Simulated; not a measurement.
# Quasiparticle gap of PtSe2 (layers cut from the bulk crystal)

Aim: the quasiparticle gap of PtSe2 (layers cut from the bulk crystal), starting from PBE.

Program: an electronic-structure code. Level of theory: PBE, then G0W0 on it, plane waves, PAW. Results are calculated unless marked as measured.

## Step 1: Set-up

The cell holds 6 atoms: 4 Se and 2 Pt. Its edges and angles: a = 3.724 Å, b = 3.724 Å, c = 42.400 Å, α = 90.0°, β = 90.0°, γ = 120.0°. It derives from PtSe2. Regions: layer 1, 3 atoms (2 Se and 1 Pt); layer 2, 3 atoms (2 Se and 1 Pt). Vacuum lies along c.

The start is a generated structure, not a measured one. At the settings of the band run the largest force is still 0.12 eV/Å. Spin-orbit coupling is left out unless a step names it. The default PAW set here is soft_2. Its files were made with PBE. The Coulomb interaction is cut off across the vacuum.

## Step 2: Relaxation

A relaxation at this level of theory: leftover forces would pass straight into the levels.

This step: DFT, PBE-D3(BJ), plane waves, PAW.

The input, input.yaml:

```yaml
crystal:
  lattice:
    - [3.724, 0.0, 0.0]
    - [-1.862, 3.2250786037, 0.0]
    - [0.0, 0.0, 42.4]
  atoms:
    - { symbol: Se, position: [0.66666667, 0.33333333, 0.410459902] }
    - { symbol: Pt, position: [0.0, 0.0, 0.4403066073] }
    - { symbol: Se, position: [0.33333333, 0.66666667, 0.4701533036] }
    - { symbol: Se, position: [0.66666667, 0.33333333, 0.5298466964] }
    - { symbol: Pt, position: [0.0, 0.0, 0.5596933927] }
    - { symbol: Se, position: [0.33333333, 0.66666667, 0.589540098] }
  periodic: [true, true, false]
kpoints:
  mp_grid: { grid: [6, 6, 1] }
hamiltonian:
  xc: pbe
  dispersion: d3bj
scf:
  occupations: { method: fermi_dirac, width: 0.02 }
relax:
  f_tol: 0.01
  max_steps: 100
  cell: {}
```

Run with:

```console
$ dft run input.yaml --threads 3 --pin off --max-ram 92160MiB --backend cuda --events-out ev --progress --plain --runs-dir out --devices 1 --max-vram 13GiB
```

Numbers of over 12 decimals in the logs are rounded to 6 here.

The log of the run:

```text
GPUs: using 1 of 1 available (devices: 1).
Engine: dft, x86_64-unknown-linux-gnu
Pseudopotentials: kind: paw
Pseudopotential: Se, paw, valence charge 16, recommended cutoff 420 eV (normal), Se.paw
Pseudopotential: Pt, paw, valence charge 18, recommended cutoff 420 eV (normal), Pt.paw
Functional definition: PBE
  parameter kappa = 0.804
  parameter beta = 0.066725
  exchange = pbe_x(kappa = kappa, mu = beta*pi^2/3)
  correlation = pbe_c(beta = beta)
device memory: the entry about to start is reckoned to put 4.8 GiB on a device that reports 51.8 GiB free (of which the cap on the GPU budget leaves the run 13.0 GiB)
GPU FFT provider: cuFFT
GPU libraries: cuBLAS 13.8.2, cuFFT 12.4.0, cuSOLVER 12.3.4
Crystal: 6 atoms, lattice volume = 509.232 Å³
Basis set: ecut = 420 eV, 9993 PW (Γ), exchange–correlation on 50×50×576 points (8 copies of the dense FFT grid, shifted against one another)
Bands: 60, of which v1, the nominal top of the filled ones, is band 50 counted from 1 (49 counted from 0)
Symmetry: 12 space group operations
Space group: P-3m1 (ITA 164), of the structure as read, at distance tolerance 8.0e-5 Å
k-points: 7 of 36
Non-local potential: Se, projectors of the file, l = 0: 2, l = 1: 2, l = 2: 3, l = 3: 1
Non-local potential: Pt, projectors of the file, l = 0: 3, l = 1: 2, l = 2: 2, l = 3: 1
PAW form: soft (Blöchl's): semilocal exchange-correlation on the pseudo side does not see the compensation charge
PAW one-centre angular grid: Se, 590 points (default); XC on 64 Gauss nodes
PAW one-centre angular grid: Pt, 590 points (default); XC on 64 Gauss nodes
Initial density: superposition of atomic densities (neutral atoms: chi_scale 0, normalization atom), corrected by the library's trained network
Initial wavefunctions: pseudopotential atomic-orbital guess
GPU buffer pool allocated for 180000 grid points (all kernels)
GPU transforms: local potential and band sums: pruned to the plane-wave sphere, on 25×25×288
Functional: x = pbe(κ = 0.804, μ = 0.219515), c = pbe(β = 0.066725)
SCF iter   1: F=—  HF=-46926.894732 eV  |F-HF|=—  |Δ(HF+E_count)|=         —  Δρ=1.60e-3  dr2=1.35e-2  ethr=1.77e-3  ⟨swp⟩=14.6  Hψ=2404  notcnv=0  defer=2
preconditioner: auto → Resta (q_TF=auto, 2.080 Å⁻¹)  ε∞=2.3  [insulator: Δε(μ)=0.882 eV  Ē_g=9.735 eV  σ=0.020 eV  W_gap=1.00  n_scr=82 (ndim 8)  ℏωp=10.9 eV  f_vac=0.742  D(μ)=0.00/eV (n_scr^D=0)  ε∞_Penn≈2.3  vacuum switching on, ρ_ref=6.9e-3 e/Å³]
SCF iter   2: F=—  HF=-46926.883463 eV  |F-HF|=—  |Δ(HF+E_count)|=   1.13e-2  Δρ=9.20e-4  dr2=1.29e-2  ethr=1.35e-5  ⟨swp⟩=4.3  Hψ=1178  notcnv=0  defer=32
SCF iter   3: F=—  HF=-46926.882571 eV  |F-HF|=—  |Δ(HF+E_count)|=   8.92e-4  Δρ=5.18e-4  dr2=2.59e-3  ethr=1.29e-5  ⟨swp⟩=2.9  Hψ=551  notcnv=0  defer=32
SCF iter   4: F=—  HF=-46926.882972 eV  |F-HF|=—  |Δ(HF+E_count)|=   4.01e-4  Δρ=3.42e-4  dr2=1.39e-3  ethr=2.59e-6  ⟨swp⟩=3.0  Hψ=662  notcnv=0  defer=32
SCF iter   5: F=—  HF=-46926.883119 eV  |F-HF|=—  |Δ(HF+E_count)|=   1.46e-4  Δρ=1.17e-4  dr2=1.62e-4  ethr=1.39e-6  ⟨swp⟩=2.4  Hψ=500  notcnv=0  defer=32
SCF iter   6: F=—  HF=-46926.882691 eV  |F-HF|=—  |Δ(HF+E_count)|=   4.28e-4  Δρ=2.63e-5  dr2=2.08e-6  ethr=1.62e-7  ⟨swp⟩=2.7  Hψ=614  notcnv=0  defer=32
SCF iter   7: F=—  HF=-46926.883239 eV  |F-HF|=—  |Δ(HF+E_count)|=   5.48e-4  Δρ=6.97e-6  dr2=2.00e-7  ethr=2.08e-9  ⟨swp⟩=3.9  Hψ=968  notcnv=0  defer=32
SCF iter   8: F=-46926.883239 eV  HF=-46926.883239 eV  |F-HF|=7.18e-8  |Δ(HF+E_count)|=   4.20e-7  Δρ=1.83e-6  dr2=1.43e-8  ethr=1.00e-10  ⟨swp⟩=6.9  Hψ=1775  notcnv=0
SCF 1 converged in 8 iterations: F = -46926.883239 eV  dr2 = 1.43e-8
  greatest PAW one-centre occupation: 1.000 electrons in one spin orbital (limit 2), on the Pt atom at site 4 (counted from 0), in its partial waves of l = 0
relax step   1: F+E_penalty+E_count = -46926.88323941 eV  Δ(F+E_penalty+E_count) = +0.000e0 eV  max|allowed force component| = 6.788e-1 eV/Å  Δτ_max = 0.0000 Å  P = +3.353 N/m  Ω = 509.232 Å³  fix = [c, alpha, beta]  reactions: c +0.000 N/m  (8 SCF iters, dr2 threshold 1.00e-7 eV, accepted)
[...]
relax step   2: F+E_penalty+E_count = -46926.88953111 eV  Δ(F+E_penalty+E_count) = -6.292e-3 eV  max|allowed force component| = 6.486e-1 eV/Å  Δτ_max = 0.1909 Å  P = -1.288 N/m  Ω = 507.004 Å³  energy of the carried Pulay correction = +1.117e-4 eV  fix = [c, alpha, beta]  reactions: c -0.000 N/m  (8 SCF iters, dr2 threshold 6.00e-7 eV, accepted)
[...]
relax step   3: F+E_penalty+E_count = -46926.95291950 eV  Δ(F+E_penalty+E_count) = -6.339e-2 eV  max|allowed force component| = 2.888e-2 eV/Å  Δτ_max = 0.1055 Å  P = -0.198 N/m  Ω = 512.331 Å³  energy of the carried Pulay correction = -1.545e-4 eV  fix = [c, alpha, beta]  reactions: c -0.000 N/m  (8 SCF iters, dr2 threshold 6.00e-7 eV, accepted)
[...]
relax step   4: F+E_penalty+E_count = -46926.95490536 eV  Δ(F+E_penalty+E_count) = -1.986e-3 eV  max|allowed force component| = 1.238e-2 eV/Å  Δτ_max = 0.0333 Å  P = +0.073 N/m  Ω = 512.558 Å³  energy of the carried Pulay correction = -1.657e-4 eV  fix = [c, alpha, beta]  reactions: c +0.000 N/m  (8 SCF iters, dr2 threshold 5.21e-8 eV, accepted)
[...]
relax step   5: F+E_penalty+E_count = -46926.95497989 eV  Δ(F+E_penalty+E_count) = -7.454e-5 eV  max|allowed force component| = 1.123e-3 eV/Å  Δτ_max = 0.0072 Å  P = +0.013 N/m  Ω = 512.804 Å³  energy of the carried Pulay correction = -1.780e-4 eV  fix = [c, alpha, beta]  reactions: c +0.000 N/m  (9 SCF iters, dr2 threshold 9.57e-9 eV, accepted)
[...]
relax step   6: F+E_penalty+E_count = -46926.95515479 eV  Δ(F+E_penalty+E_count) = -1.749e-4 eV  max|allowed force component| = 1.153e-3 eV/Å  Δτ_max = 0.0000 Å  P = +0.011 N/m  Ω = 512.804 Å³  fix = [c, alpha, beta]  reactions: c +0.000 N/m  stress off target by 1.14e-2 N/m on what of the cell is left free  SCF on the basis re-selected at this cell (its energy is not comparable with the rows above)  (9 SCF iters)
basis re-selected at this cell: Δ(F+E_penalty+E_count) = -1.749e-4 eV, ΔP = -0.002 N/m vs the last step (what re-selecting the basis moved, of the pressure what is left beyond the Pulay correction that the steps carried, after the strain that the cell walked since its last selection, with what the two solves' SCF thresholds leave and, on support functions, any second-order correction that the steps lacked; it is no m [...]
SCF converged after 9 iterations
an eigenvalue changed by more than its tolerance at an iteration that met the thresholds in force, so the SCF went on 1 time: the last check found none over its tolerance
Free energy (F): -46926.955155 eV
Harris-Foulkes:  -46926.955155 eV  (|F-HF|=4.51e-10)
Internal energy: -46926.955155 eV  (E = F + TS)
E sigma→0 (E₀):  -46926.955155 eV
Fermi energy:    -4.721279 eV
--- Per-component energies (eV) ---
  E_band       = -3705.398284
  E_kinetic    = 1747.847563
  E_local      = -574129.557666  (includes V_loc(G=0)·N_el)
  E_nonlocal   = -1980.946014
  E_hartree    = 285681.355627
  E_xc         = -940.490244
  E_vxc        = -998.605768  (∫ρ·V_xc dr)
  E_paw        = -26555.907363  (= ΣΔE_a)
  E_vpaw       = 293.154642  (= ΣTr[D̂ρ^β])
  E_aug_tail   = -0.001976  (compensation charges beyond the density's cutoff)
  E_ewald      = 269253.071725
  E_disp       = -2.326806  (pairwise vdW)
  E_smearing   = -0.000000  (= −TS)
  E_closure    = -0.000000  (closes the sum)
  Σ components = -46926.955155   (vs F -46926.955155, Δ=0.00e0)
--- Forces (eV/Å), atoms counted from 1 ---
  atom   1  Se     0.00000000    -0.00000000    -0.00008638
  atom   2  Pt    -0.00000000     0.00000000    -0.00047277
  atom   3  Se     0.00000000     0.00000000    -0.00115268
  atom   4  Se    -0.00000000    -0.00000000     0.00115268
  atom   5  Pt     0.00000000    -0.00000000     0.00047277
  atom   6  Se    -0.00000000     0.00000000     0.00008638
  max |Σ_I F_I| component: 5.78e-18 eV/Å
--- 2D stress c σ (N/m, compression-positive) ---
        0.011353      -0.000000      -0.000000
       -0.000000       0.011353      -0.000000
       -0.000000      -0.000000       0.000000
  P = ½ c Tr σ = 0.0114 N/m
--- Band table (eV; the first three rows and the last of 7) ---
  k-point 0: bands = [... 46 lower, -6.0826, -5.7203, -5.7203, -5.0371, -3.1674, -3.1674, -2.5836, -2.5836, ... 6 higher]
  k-point 1: bands = [... 46 lower, -6.1567, -5.8895, -5.7554, -5.1712, -3.9637, -3.5909, -3.5217, -2.8119, ... 6 higher]
  k-point 2: bands = [... 46 lower, -6.8948, -6.7346, -6.4780, -5.7712, -4.3157, -3.6163, -3.3338, -2.7938, ... 6 higher]
  k-point 6: bands = [... 46 lower, -7.0060, -7.0060, -6.5427, -6.5427, -4.3764, -4.3764, -3.1601, -3.1601, ... 6 higher]
  the weakly bound empty levels are not read free of the cell's end (no_gap_told)
--- Relaxed structure (5 steps of the walk, 5 accepted, 1 SCFs on fresh bases) ---
  F+E_penalty+E_count = -46926.95515479 eV   max|allowed force component| = 1.153e-3 eV/Å   (the final SCF, on the basis selected at the relaxed cell)
  cell:  # Å, volume = 512.8037 Å³
    - [3.737036, 0.0, 0]
    - [-1.868518, 3.236368, 0]
    - [0, 0, 42.4]
  atoms:
    - { symbol: Se, position: [0.666667, 0.333333, 0.411445] }
    - { symbol: Pt, position: [3.3626151068492695e-18, 0, 0.442610] }
    - { symbol: Se, position: [0.333333, 0.666667, 0.472935] }
    - { symbol: Se, position: [0.666667, 0.333333, 0.527065] }
    - { symbol: Pt, position: [-3.3626151068492688e-18, 0, 0.557390] }
    - { symbol: Se, position: [0.333333, 0.666667, 0.588555] }
```

Wall time 14 s (1 × NVIDIA H100 80GB HBM3 (shared by 6 runs) with 3 threads of AMD EPYC 7R13 (Zen 3), shared host); peak memory 1.1 GiB.

Relaxation path:

```csv
step,energy less that of the first step (eV),largest force component (eV/Å),volume (Å³)
1,0.0000,0.6788,509.23
2,-0.0063,0.6486,507.00
3,-0.0697,0.0289,512.33
4,-0.0717,0.0124,512.56
5,-0.0717,0.0011,512.80
6*,-0.0719,0.0012,512.80
```

Relaxation steps marked * repeat the geometry before them on a plane-wave basis chosen anew for their cell, so energy and pressure can jump there.

The run keeps the 12 symmetry operations that it works with, so distortions that break them were not tested.

```csv
cell as run,before,after,change
a (Å),3.724,3.737,+0.4 %
b (Å),3.724,3.737,+0.4 %
```

The atoms that moved most (Å, along periodic axes as changes of fractional coordinates times the final cell, across vacuum about the mean position):

```csv
atom,dx,dy,dz,length
Se3,0.000,0.000,0.118,0.118
Se4,0.000,0.000,-0.118,0.118
Pt5,0.000,0.000,-0.098,0.098
Pt2,0.000,0.000,0.098,0.098
Se6,0.000,0.000,-0.042,0.042
Se1,0.000,0.000,0.042,0.042
```

Final coordinates:

```xyz
6
Lattice="3.7370 0.0000 0.0000 -1.8685 3.2364 0.0000 0.0000 0.0000 42.4000" Properties=species:S:1:pos:R:3
Se    1.8685    1.0788   17.4453
Pt    0.0000    0.0000   18.7667
Se    0.0000    2.1576   20.0524
Se    1.8685    1.0788   22.3476
Pt    0.0000    0.0000   23.6333
Se    0.0000    2.1576   24.9547
```

## Step 3: Bands along the symmetry lines

The cheap functional maps the bands first; the places of the edges decide which points the dearer methods must see.

This step: DFT, PBE, plane waves, PAW.

The cell differs from the one that the last finished run ended in (c 42.400 → 38.200 Å).

The input, input.yaml:

```yaml
crystal:
  lattice:
    - [3.7370364377, 0.0, 0.0]
    - [-1.8685182188, 3.2363684899, 0.0]
    - [0.0, 0.0, 38.2]
  atoms:
    - { symbol: Se, position: [0.6666666667, 0.3333333333, 0.4017085392] }
    - { symbol: Pt, position: [0.0, 0.0, 0.4363005368] }
    - { symbol: Se, position: [0.3333333333, 0.6666666667, 0.4699591123] }
    - { symbol: Se, position: [0.6666666667, 0.3333333333, 0.5300408877] }
    - { symbol: Pt, position: [0.0, 0.0, 0.5636994632] }
    - { symbol: Se, position: [0.3333333333, 0.6666666667, 0.5982914608] }
  periodic: [true, true, false]
kpoints:
  mp_grid: { grid: [6, 6, 1] }
  band_path:
    path:
      - [0, 0, 0]
      - [0.5, 0, 0]
      - [0.3333333333333, 0.3333333333333, 0]
      - [0, 0, 0]
    npoints: 10
hamiltonian:
  xc: pbe
scf:
  occupations: { method: fermi_dirac, width: 0.02 }
  n_extra_bands: 6
output:
  eigenvalues: true
  forces: true
  stress: true
  write_density: true
  write_potential: true
  elf: true
  volumetric_format: npy
```

The log of the run:

```text
[...]
GPUs: using 1 of 1 available (devices: 1).
[...]
GPU FFT provider: cuFFT
GPU libraries: cuBLAS 13.8.2, cuFFT 12.4.0, cuSOLVER 12.3.4
Crystal: 6 atoms, lattice volume = 462.007 Å³
Basis set: ecut = 420 eV, 9067 PW (Γ), exchange–correlation on 50×50×512 points (8 copies of the dense FFT grid, shifted against one another)
Bands: 56, of which v1, the nominal top of the filled ones, is band 50 counted from 1 (49 counted from 0)
Symmetry: 12 space group operations
[...]
k-points: 7 of 36
[...]
GPU buffer pool allocated for 160000 grid points (all kernels)
[...]
SCF iter   1: F=—  HF=-46924.645508 eV  |F-HF|=—  |Δ(HF+E_count)|=         —  Δρ=1.95e-3  dr2=4.52e-2  ethr=1.77e-3  ⟨swp⟩=13.3  Hψ=2123  notcnv=0
[...]
SCF iter   8: F=-46924.628353 eV  HF=-46924.628353 eV  |F-HF|=5.18e-8  |Δ(HF+E_count)|=   5.17e-7  Δρ=1.62e-6  dr2=1.50e-8  ethr=1.00e-10  ⟨swp⟩=23.6  Hψ=4177  notcnv=0
SCF 1 converged in 8 iterations: F = -46924.628353 eV  dr2 = 1.50e-8
[...]
NSCF: frozen V_eff on 31 k-points
WARN: The input density's exchange-correlation potential varies sharply where the density is thin. Do not read a vacuum level from v_tot or v_xc, or from such a field of the output density. On a cell that repeats whose density bears no net charge and no dipole along the vacuum's axis use v_es (v_loc + v_h of the components); under efield.dipole_correction with no amplitude use v_es + v_field, which holds any external [...]
SCF converged after 8 iterations
Free energy (F): -46924.628353 eV
[...]
Internal energy: -46924.628353 eV  (E = F + TS)
E sigma→0 (E₀):  -46924.628353 eV
Fermi energy:    -4.721306 eV
[...]
--- Forces (eV/Å), atoms counted from 1 ---
  atom   1  Se    -0.00000000    -0.00000000    -0.11577372
  atom   2  Pt     0.00000000     0.00000000    -0.11598864
  atom   3  Se    -0.00000000     0.00000000    -0.05916964
  atom   4  Se     0.00000000    -0.00000000     0.05916964
  atom   5  Pt    -0.00000000    -0.00000000     0.11598864
  atom   6  Se     0.00000000     0.00000000     0.11577372
  max |Σ_I F_I| component: 2.78e-17 eV/Å
--- 2D stress c σ (N/m, compression-positive) ---
        3.155765       0.000000       0.000000
        0.000000       3.155765       0.000000
        0.000000       0.000000       0.000000
  P = ½ c Tr σ = 3.1558 N/m
--- Band table (eV; the first three rows and the last of 7) ---
  k-point 0: bands = [... 46 lower, -6.0827, -5.7203, -5.7203, -5.0371, -3.1675, -3.1675, -2.5837, -2.5837, ... 2 higher]
  k-point 1: bands = [... 46 lower, -6.1567, -5.8895, -5.7554, -5.1713, -3.9637, -3.5909, -3.5217, -2.8119, ... 2 higher]
  k-point 2: bands = [... 46 lower, -6.8949, -6.7347, -6.4780, -5.7712, -4.3157, -3.6163, -3.3338, -2.7938, ... 2 higher]
  k-point 6: bands = [... 46 lower, -7.0060, -7.0060, -6.5428, -6.5428, -4.3764, -4.3764, -3.1601, -3.1601, ... 2 higher]
```

Run time: 6.5 s. Hardware: 1 × NVIDIA H100 80GB HBM3 (shared by 6 runs) with 3 threads; peak memory 1.1 GiB.

Numbers from this step:

```
filled bands                    : 50
gap                             : 0.2183 eV
valence top at                  : k = (0.100, 0.000, 0.000)
conduction bottom at            : k = (0.250, 0.000, 0.000)
least direct gap                : 0.7882 eV
cell height                     : 38.2 Å
thickness between outer atoms   : 7.509 Å
ionisation potential (top face) : 4.778 eV
electron affinity (top face)    : 4.559 eV
```

The gap is indirect, with the least direct gap 0.57 eV higher.

The electronic bands at the labelled points (eV, zero at the top of the highest nominally filled band):

```csv
point,band 47,band 48,band 49,band 50,band 51,band 52,band 53,band 54
Γ,-1.30,-0.94,-0.94,-0.26,1.61,1.61,2.19,2.19
halfway,-1.66,-1.35,-1.23,-0.76,0.22,1.14,1.38,1.91
M,-2.92,-2.77,-2.64,-1.68,1.05,1.24,1.65,2.13
halfway,-2.59,-2.27,-1.95,-1.55,0.73,0.92,1.23,1.89
K,-2.23,-2.23,-1.77,-1.77,0.40,0.40,1.62,1.62
halfway,-1.61,-1.47,-1.42,-0.74,0.54,0.87,0.90,1.82
Γ,-1.30,-0.94,-0.94,-0.26,1.61,1.61,2.19,2.19
```

Electrostatic potential energy in the ca plane at fractional y = 0.000, with atoms of Pt within 0.2 Å of it. With pseudopotentials it is smooth inside the atoms' cores, unlike the true potential.

Values in eV, 6 rows by 16 columns, each cell a mean:
```
  0   0   0   0   0   0  -1  -8 -61 -35  -2  -1 -13 -65 -27  -1
  0   0   0   0   0   0  -1  -5 -16 -10  -3  -2  -6 -17  -8  -3
  0   0   0   0   0   0  -3  -8  -4  -6  -6  -4  -8  -4  -7  -5
  0   0   0   0   0   0  -2  -7  -5  -6  -6  -4  -7  -5  -6  -5
  0   0   0   0   0   0  -1  -5 -29 -16  -3  -2  -7 -32 -12  -2
  0   0   0   0   0   0  -1  -9 -67 -41  -2  -1 -15 -70 -32  -1
```
Columns run along c (16.0 Å, from fractional 0.21 to 0.63 of the cell; values clipped at the 3rd and 97th percentile), rows up along a (3.7 Å). Atoms in or near the plane, at fractional coordinates: Pt at (0.44, 0.00), Pt at (0.56, 0.00).

Valence density in the ca plane at fractional y = 0.000, with atoms of Pt within 0.2 Å of it. It is the smooth field of the valence electrons, not physical close to the nuclei.

Ten steps, logarithmic in the rise over the least value, from '0' (0 e/Å³) to '9' (11 e/Å³), each cell a mean:
```
00000000000000000001247998521000013699963100
00000000000000000001235776421000113577743110
00000000000000000011223443321111122344432211
00000000000000000112222222222111222222222221
00000000000000000122322222232211233222223321
00000000000000000112222222222211222222222221
00000000000000000012223333222111122333322211
00000000000000000001234665321100122456542210
00000000000000000001247887421000113689853110
00000000000000000001258998631000014799974100
```
Columns run along c (16.0 Å, from fractional 0.21 to 0.63 of the cell), rows up along a (3.7 Å). Atoms in or near the plane, at fractional coordinates: Pt at (0.44, 0.00), Pt at (0.56, 0.00).

(Continued in part 2 of 2.)

[Paths, hosts, dates, memory and timing lines, banners, echoed tables and standing remarks are left out of the program output.]

[Logs are printed without paths, hosts, clocks, repeated set-up lines and the standing remarks that a program may print on its own settings, such as how far it seeks lower states.]

[Runs of the session that timed out or met a known fault of the program may be left out.]

[Cells called generated may have been cut or substituted from an entry of the Crystallography Open Database or the Materials Project.]

[Hosts, paths, dates, database ids (printed as entryN), source tags and the programs' standing remarks are cut or masked in the printed files.]
